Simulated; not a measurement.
## Where S_H puts its levels in the gap of AlH3 (R-3c)

Charge states of S_H in AlH3 (R-3c), set against the band edges. Model: a cell of 64 host atoms with 1 H taken out and 1 S put in.

Method: place-levels on LDA runs: charge-transition levels and formation energies with image-charge correction and potential alignment at the atomic sites.

## 1. Starting point

The cell holds 64 atoms: 16 Al, 47 H and 1 S. Cell: a = 9.236 Å, b = 9.236 Å, c = 9.236 Å, α = 55.4°, β = 55.4°, γ = 55.4°. It derives from AlH3 (space group R-3c). Nearest the centre at fractional (0.375, 0.546, 0.704): S28 at 0.00 Å, Al25 at 1.71 Å, Al58 at 1.71 Å, H31 at 2.41 Å, H13 at 2.41 Å, H29 at 2.41 Å, H23 at 2.41 Å, H14 at 2.44 Å.

Screening for the image-charge correction: ε∞ = (5.15, 5.15, 5.35), ε0 = (11.67, 11.67, 14.54), computed on the host (DFPT, LDA).

The cell's shortest repeat is 8.6 Å.

## 2. Charge states

A transition level is the Fermi level at which two charge states cost the same, so each charge needs its own total energy, at its own relaxed structure.

Random displacements of about 0.03 Å break the site symmetry at the start, so that the relaxation can reach a distorted minimum if there is one. Forces are taken at one point at (¼, ¼, ¼). The cell holds 1 electron more than the neutral one, with a uniform background that keeps it neutral on the whole.

One of the inputs; charge, spin and start change from state to state.

File qm1.relax/input.yaml:

```yaml
crystal:
  lattice:
    - [4.29437445, 2.47935828, 7.79164247]
    - [-4.29437445, 2.47935828, 7.79164247]
    - [0.0, -4.95871645, 7.7916425]
  atoms:
    - { symbol: Al, position: [0.25, 0.25, 0.25] }
    - { symbol: Al, position: [0.0, 0.0, 0.0] }
    - { symbol: H, position: [0.20360754, 0.375, 0.04639246] }
[... 5 atom lines left out ...]
    - { symbol: Al, position: [0.25, 0.25, 0.75] }
[... 3 atom lines left out ...]
    - { symbol: H, position: [0.45360754, 0.29639246, 0.625] }
    - { symbol: H, position: [0.125, 0.45360754, 0.79639246] }
[... 3 atom lines left out ...]
    - { symbol: Al, position: [0.0, 0.5, 0.0] }
[... 4 atom lines left out ...]
    - { symbol: H, position: [0.29639246, 0.625, 0.45360754] }
[... 1 atom line left out ...]
    - { symbol: Al, position: [0.25, 0.75, 0.75] }
[... 1 atom line left out ...]
    - { symbol: H, position: [0.20360754, 0.875, 0.54639246] }
    - { symbol: S, position: [0.375, 0.54639246, 0.70360754] }
    - { symbol: H, position: [0.45360754, 0.79639246, 0.625] }
    - { symbol: H, position: [0.125, 0.95360754, 0.79639246] }
    - { symbol: H, position: [0.29639246, 0.625, 0.95360754] }
    - { symbol: H, position: [0.04639246, 0.70360754, 0.875] }
[... 8 atom lines left out ...]
    - { symbol: Al, position: [0.75, 0.25, 0.75] }
[... 1 atom line left out ...]
    - { symbol: H, position: [0.70360754, 0.375, 0.54639246] }
[... 2 atom lines left out ...]
    - { symbol: H, position: [0.625, 0.45360754, 0.79639246] }
[... 1 atom line left out ...]
    - { symbol: H, position: [0.54639246, 0.20360754, 0.875] }
[... 1 atom line left out ...]
    - { symbol: Al, position: [0.5, 0.5, 0.0] }
[... 5 atom lines left out ...]
    - { symbol: H, position: [0.54639246, 0.70360754, 0.375] }
[... 1 atom line left out ...]
    - { symbol: Al, position: [0.5, 0.5, 0.5] }
[... 5 atom lines left out ...]
    - { symbol: H, position: [0.54639246, 0.70360754, 0.875] }
  host:
    repeats: [2, 2, 2]
    atoms:
      - { symbol: Al, position: [0.5, 0.5, 0.5] }
      - { symbol: Al, position: [0.0, 0.0, 0.0] }
      # ... 6 more atoms of the perfect host
total_charge: -1
basis:
  ecutwfc: 420
  xc_grid: 2
hamiltonian:
  xc: lda
kpoints:
  mp_grid: { grid: [1, 1, 1], shift: [0.25, 0.25, 0.25] }
scf:
  occupations: { method: fixed }
  max_iter: 100
output:
  forces: true
  charged_corrections:
    epsilon: [5.15, 5.15, 5.35]
    static_epsilon: [11.67, 11.67, 14.54]
    defect_position: [0.375, 0.55869, 0.69131]
relax:
  f_tol: 0.02
  max_steps: 80
  random_displacement: { amplitude: 0.03, seed: 9988 }
checkpoint:
  write: "../qm1.relax.run"
  compress: false
  write_wavefunctions: true
  write_every: 100000
```

On the command line:

```
dft run input.yaml --threads 2 --pin off --max-ram 3768MiB --backend cpu --events-out ev --progress --plain --runs-dir out
```

The relaxed structure is kept and the sampling changed to a 2×2×2 shifted mesh.

The run of this state that the levels use, under LDA:

File qm1.point/input.yaml:

```yaml
crystal:
  checkpoint: "../qm1.relax.run"
  host: checkpoint
total_charge: -1
basis:
  ecutwfc: 420
  xc_grid: 2
hamiltonian:
  xc: lda
kpoints:
  mp_grid: { grid: [2, 2, 2], shift: [0.5, 0.5, 0.5] }
scf:
  occupations: { method: fermi_dirac, width: 0.01 }
  max_iter: 100
output:
  forces: true
  eigenvalues: true
  charged_corrections:
    epsilon: [5.15, 5.15, 5.35]
    static_epsilon: [11.67, 11.67, 14.54]
    defect_position: [0.375, 0.55869, 0.69131]
  eigenstates: { localisation: true }
  populations: true
  band_densities: [{ bands: [v1, v1] }, { bands: [c1, c1] }]
  write_density: true
  write_potential: true
  volumetric_format: npy
checkpoint:
  write: "../qm1.point.run"
  compress: false
  write_wavefunctions: false
  write_every: 100000
```

Relaxations under LDA at one point at (¼, ¼, ¼); times on 2 threads of Arm Neoverse V2, shared host:

```
charge  moment (μB)  occupations        outcome  steps  largest displacement against the far atoms (Å)  time
    −1            0        fixed      converged      9                                            0.47  30 s
     0            1        fixed      converged      7                                            0.48  53 s
    +1            0        fixed  not converged      -                                               -  21 s
    +1            0  fermi-dirac      converged     23                                            1.56  81 s
```

Single points under LDA at a 2×2×2 shifted mesh; times on 2 threads of Arm Neoverse V2, shared host:

```
charge  moment (μB)  occupations    outcome  time
    −1            0  fermi-dirac  converged  25 s
     0            1  fermi-dirac  converged  67 s
    +1            0  fermi-dirac  converged  24 s
```

Distances (Å) from S28 to the nearest atoms after relaxation with LDA:

```
charge  moment (μB)       1.       2.       3.      4.      5.       6.
    −1            0  Al 2.16  Al 2.17   H 2.36  H 2.37  H 2.65   H 2.65
     0            1  Al 2.20  Al 2.20   H 2.30  H 2.31  H 2.34   H 2.34
    +1            0   H 1.43  Al 2.29  Al 2.32  H 2.37  H 2.49  Al 2.51
```

## 3. Placing the levels, LDA

A charged cell interacts with its images and the background, and its potential has another zero than the host's. place-levels removes the first by a point-charge model, screened by the static dielectric constant since the ions have relaxed around the charge, and the second by comparing potentials at atoms far from the defect.

The host is a run of the defect-free crystal in the same cutoffs, grids and k-points, so that basis and sampling errors cancel in part in the differences. The host is run in a cell of 8 atoms on a matching mesh. Its band edges are searched through the zone by a band path, so the gap is smaller than, or equal to, that on the mesh.

File levels.point.yaml:

```yaml
host:
  run: host.point.run
states: [qm1.point.run, q0_M1.point.run, qp1.point.run]
geometry_from:
  qm1.point.run: qm1.relax.run
  q0_M1.point.run: q0_M1.relax.run
  qp1.point.run: qp1.relax_smeared.run
  host.point.run: host.relax.run
```

On the command line:

```
dft place-levels levels.point.yaml -- --threads 2 --pin off --max-ram 3768MiB
```

Numbers of over 12 decimals in the logs are rounded to 6 here.

What it wrote:

```text
(+1/0) 2.909 eV above the valence edge, in the conduction band; not on the lower envelope
(0/-1) 1.207 eV above the valence edge, 1.108 eV under the conduction edge; not on the lower envelope
(+1/-1) 2.058 eV above the valence edge, 0.257 eV under the conduction edge: charges between them are lowest nowhere
  edges by lda, gap 2.315 eV; the host is sampled to repeats of 17.18 Å
  the defect's cells are sampled to repeats of 17.18 Å, like sampling
  charge +1: -9814.3125 eV with its correction of +0.565 eV, at epsilon [11.67, 11.67, 14.54], aligned at sites: +0.3565 eV, mean over 4 atomic sites at or beyond 4.29 Å from the defect at [0.3750, 0.5587, 0.6913], with +0.000000 for the charge's moments and [...]
  charge 0: +0.000 eV for its dipole among its images, +0.000 omitted
  charge -1: -9806.7729 eV with its correction of -0.213 eV, at epsilon [11.67, 11.67, 14.54], aligned at sites: +0.4217 eV, mean over 4 atomic sites at or beyond 4.29 Å from the defect at [0.3750, 0.5587, 0.6913], with +0.000000 for the charge's moments and [...]
  of states[2] (qp1.point.run): how wide its charge is, is not read beside other atoms or cores, and a band state would take no correction. [...]
  of states[1] (q0_M1.point.run): its alignment with the host at atomic sites is doubtful: the cell is too small to show whether the defect's potential has decayed: take a larger one; [...]
  of states[0] (qm1.point.run): how wide its charge is, is not read beside other atoms or cores, and a band state would take no correction. [...]
```

The job ended after 0.16 s (2 threads of Arm Neoverse V2, shared host).

Levels between the charges placed, in eV above the valence top:

```
     gap (eV)  (+1/0)  (0/−1)
LDA      2.32    2.91    1.21
```

Corrections by state:

```
charge  moment (μB)  image terms and alignment (eV)  band filling (eV)                                  ε used  over the lowest of its charge, as the program ranks them, band filling apart (eV)
    +1          0.0                           0.565                  -  principal values (11.67, 11.67, 14.54)                                                                              0.000
     0          1.0                           0.000                  -                                       -                                                                              0.000
    −1          0.0                          -0.213                  -  principal values (11.67, 11.67, 14.54)                                                                              0.000
```

From the program's caveats on the states, each cut to its opening words:

- charge +1, −1: how wide its charge is, is not read beside other atoms or cores, and a band state would take no correction
- charge +1, 0 (1 μB), −1: its alignment with the host at atomic sites is doubtful: the cell is too small to show whether the defect's potential has decayed: take a larger one
- charge +1, 0 (1 μB), −1: its alignment with the host at atomic sites is doubtful: the bonds of the host's hydrogens, which are not read, differ in the charged cell from the host's by [...]
- charge +1: the host's ions (past the first shell or, of a walk that freed a part, those that it held) aren't shown at rest: they stand up to 0.521 Å off their sites, 0.78 [...]
- charge +1: the far atoms show a dipole or second moment of the defect's charge, for which the correction takes or leaves out 0.214 eV: further moments aren't read, and [...]
- charge 0 (1 μB): its sublattices stand up to 0.0386 Å off the host's, which by the two runs' forces adds about +0.02 eV to its energy against the host's, and moves the band [...]
- charge 0 (1 μB): it set out from the moments of a save, which an earlier run chose
- charge −1: the host's ions (past the first shell or, of a walk that freed a part, those that it held) aren't shown at rest: they stand up to 0.359 Å off their sites, 2.17 [...]
- charge −1: its sublattices stand up to 0.0241 Å off the host's, which by the two runs' forces adds about +0.02 eV to its energy against the host's, and moves the band [...]

## 4. What a wrong or other choice does

In this try the input is made faulty on purpose, to show what that does.

A choice is tested by changing it alone.

levels.try0.yaml is levels.point.yaml with these lines changed:

```diff
+epsilon: 1.0001
+static_epsilon: 1.0001
```

On the command line:

```
dft place-levels levels.try0.yaml -- --threads 2 --pin off --max-ram 3768MiB
```

What it wrote:

```text
(+1/0) 1.413 eV above the valence edge, 0.902 eV under the conduction edge
(0/-1) 2.398 eV above the valence edge (+2.705 eV without the band-filling correction), in the conduction band
  edges by lda, gap 2.315 eV; the host is sampled to repeats of 17.18 Å
[... the lines on each state left out ...]
```

Wall time 0.16 s (2 threads of Arm Neoverse V2, shared host).

The change: no screening of the image charge.

Levels in eV above the valence top; the changed ones are not the defect's:

```
           gap (eV)  (+1/0)  (0/−1)
  changed      2.32    1.41    2.40
as set up      2.32    2.91    1.21
```

The largest shift is 1.50 eV, band-filling terms included.

## 5. Outcome

```
gap of the host                                                          : 2.32 eV (LDA)
level (plus 1/0)                                                         : 2.91 eV above the valence top, past the conduction bottom, not a change between lowest states
level (0/minus 1)                                                        : 1.21 eV above the valence top, not a change between lowest states
level (plus 1/minus 1)                                                   : 2.06 eV above the valence top
lowest of the charges placed, just above the valence top (0.02 eV)       : +1
lowest of the charges placed, just below the conduction bottom (0.02 eV) : −1
```

In words: Of the charges placed (−1, 0 and +1), the lowest changes at 2.06 eV (+1/−1) above the valence top, in a gap of 2.32 eV. (+1/−1) lies nearer to a band edge than the share of the finite-size correction in it (0.39 eV), and that correction holds for a localised charge alone. (+1/−1) passes over charge 0, which lies 0.85 eV above the two there; a lower structure or spin state of it, if missed, would change that. Charges above +1 and below −1 were not placed, so these runs say nothing of levels that involve them. States placed: +1 at 0 μB; 0 at 1 μB; −1 at 0 μB. Other spin states or structures, where not listed, weren't placed. At charge +1 the atom put in ends up to 1.5 Å from its starting place, so the name tells the start alone and the levels can join different sites. The program doubts the alignment of potentials for at least one state, a sign that the cell is small. Limits: the images are only 8.6 Å apart; LDA makes the gap too small and tends to spread out bound carriers; force components of up to 0.32 eV/Å remain in a run at the final settings.

[Logs are printed without paths, hosts, clocks, repeated set-up lines and the standing remarks that a program may print on its own settings, such as how far it seeks lower states.]

[Hosts, paths, dates, database ids (printed as entryN), source tags and the programs' standing remarks are cut or masked in the printed files.]

[Where a table of states has a column of steps, it counts the stored structures, which are thinned; the runs took as many ionic steps or more.]

[A defect's name tells the site on which it was built; relaxed atoms can leave that site.]

[For some hosts the program warned that the k-mesh of the response run may be too coarse for force constants and the static dielectric constant; such warnings are not shown here.]
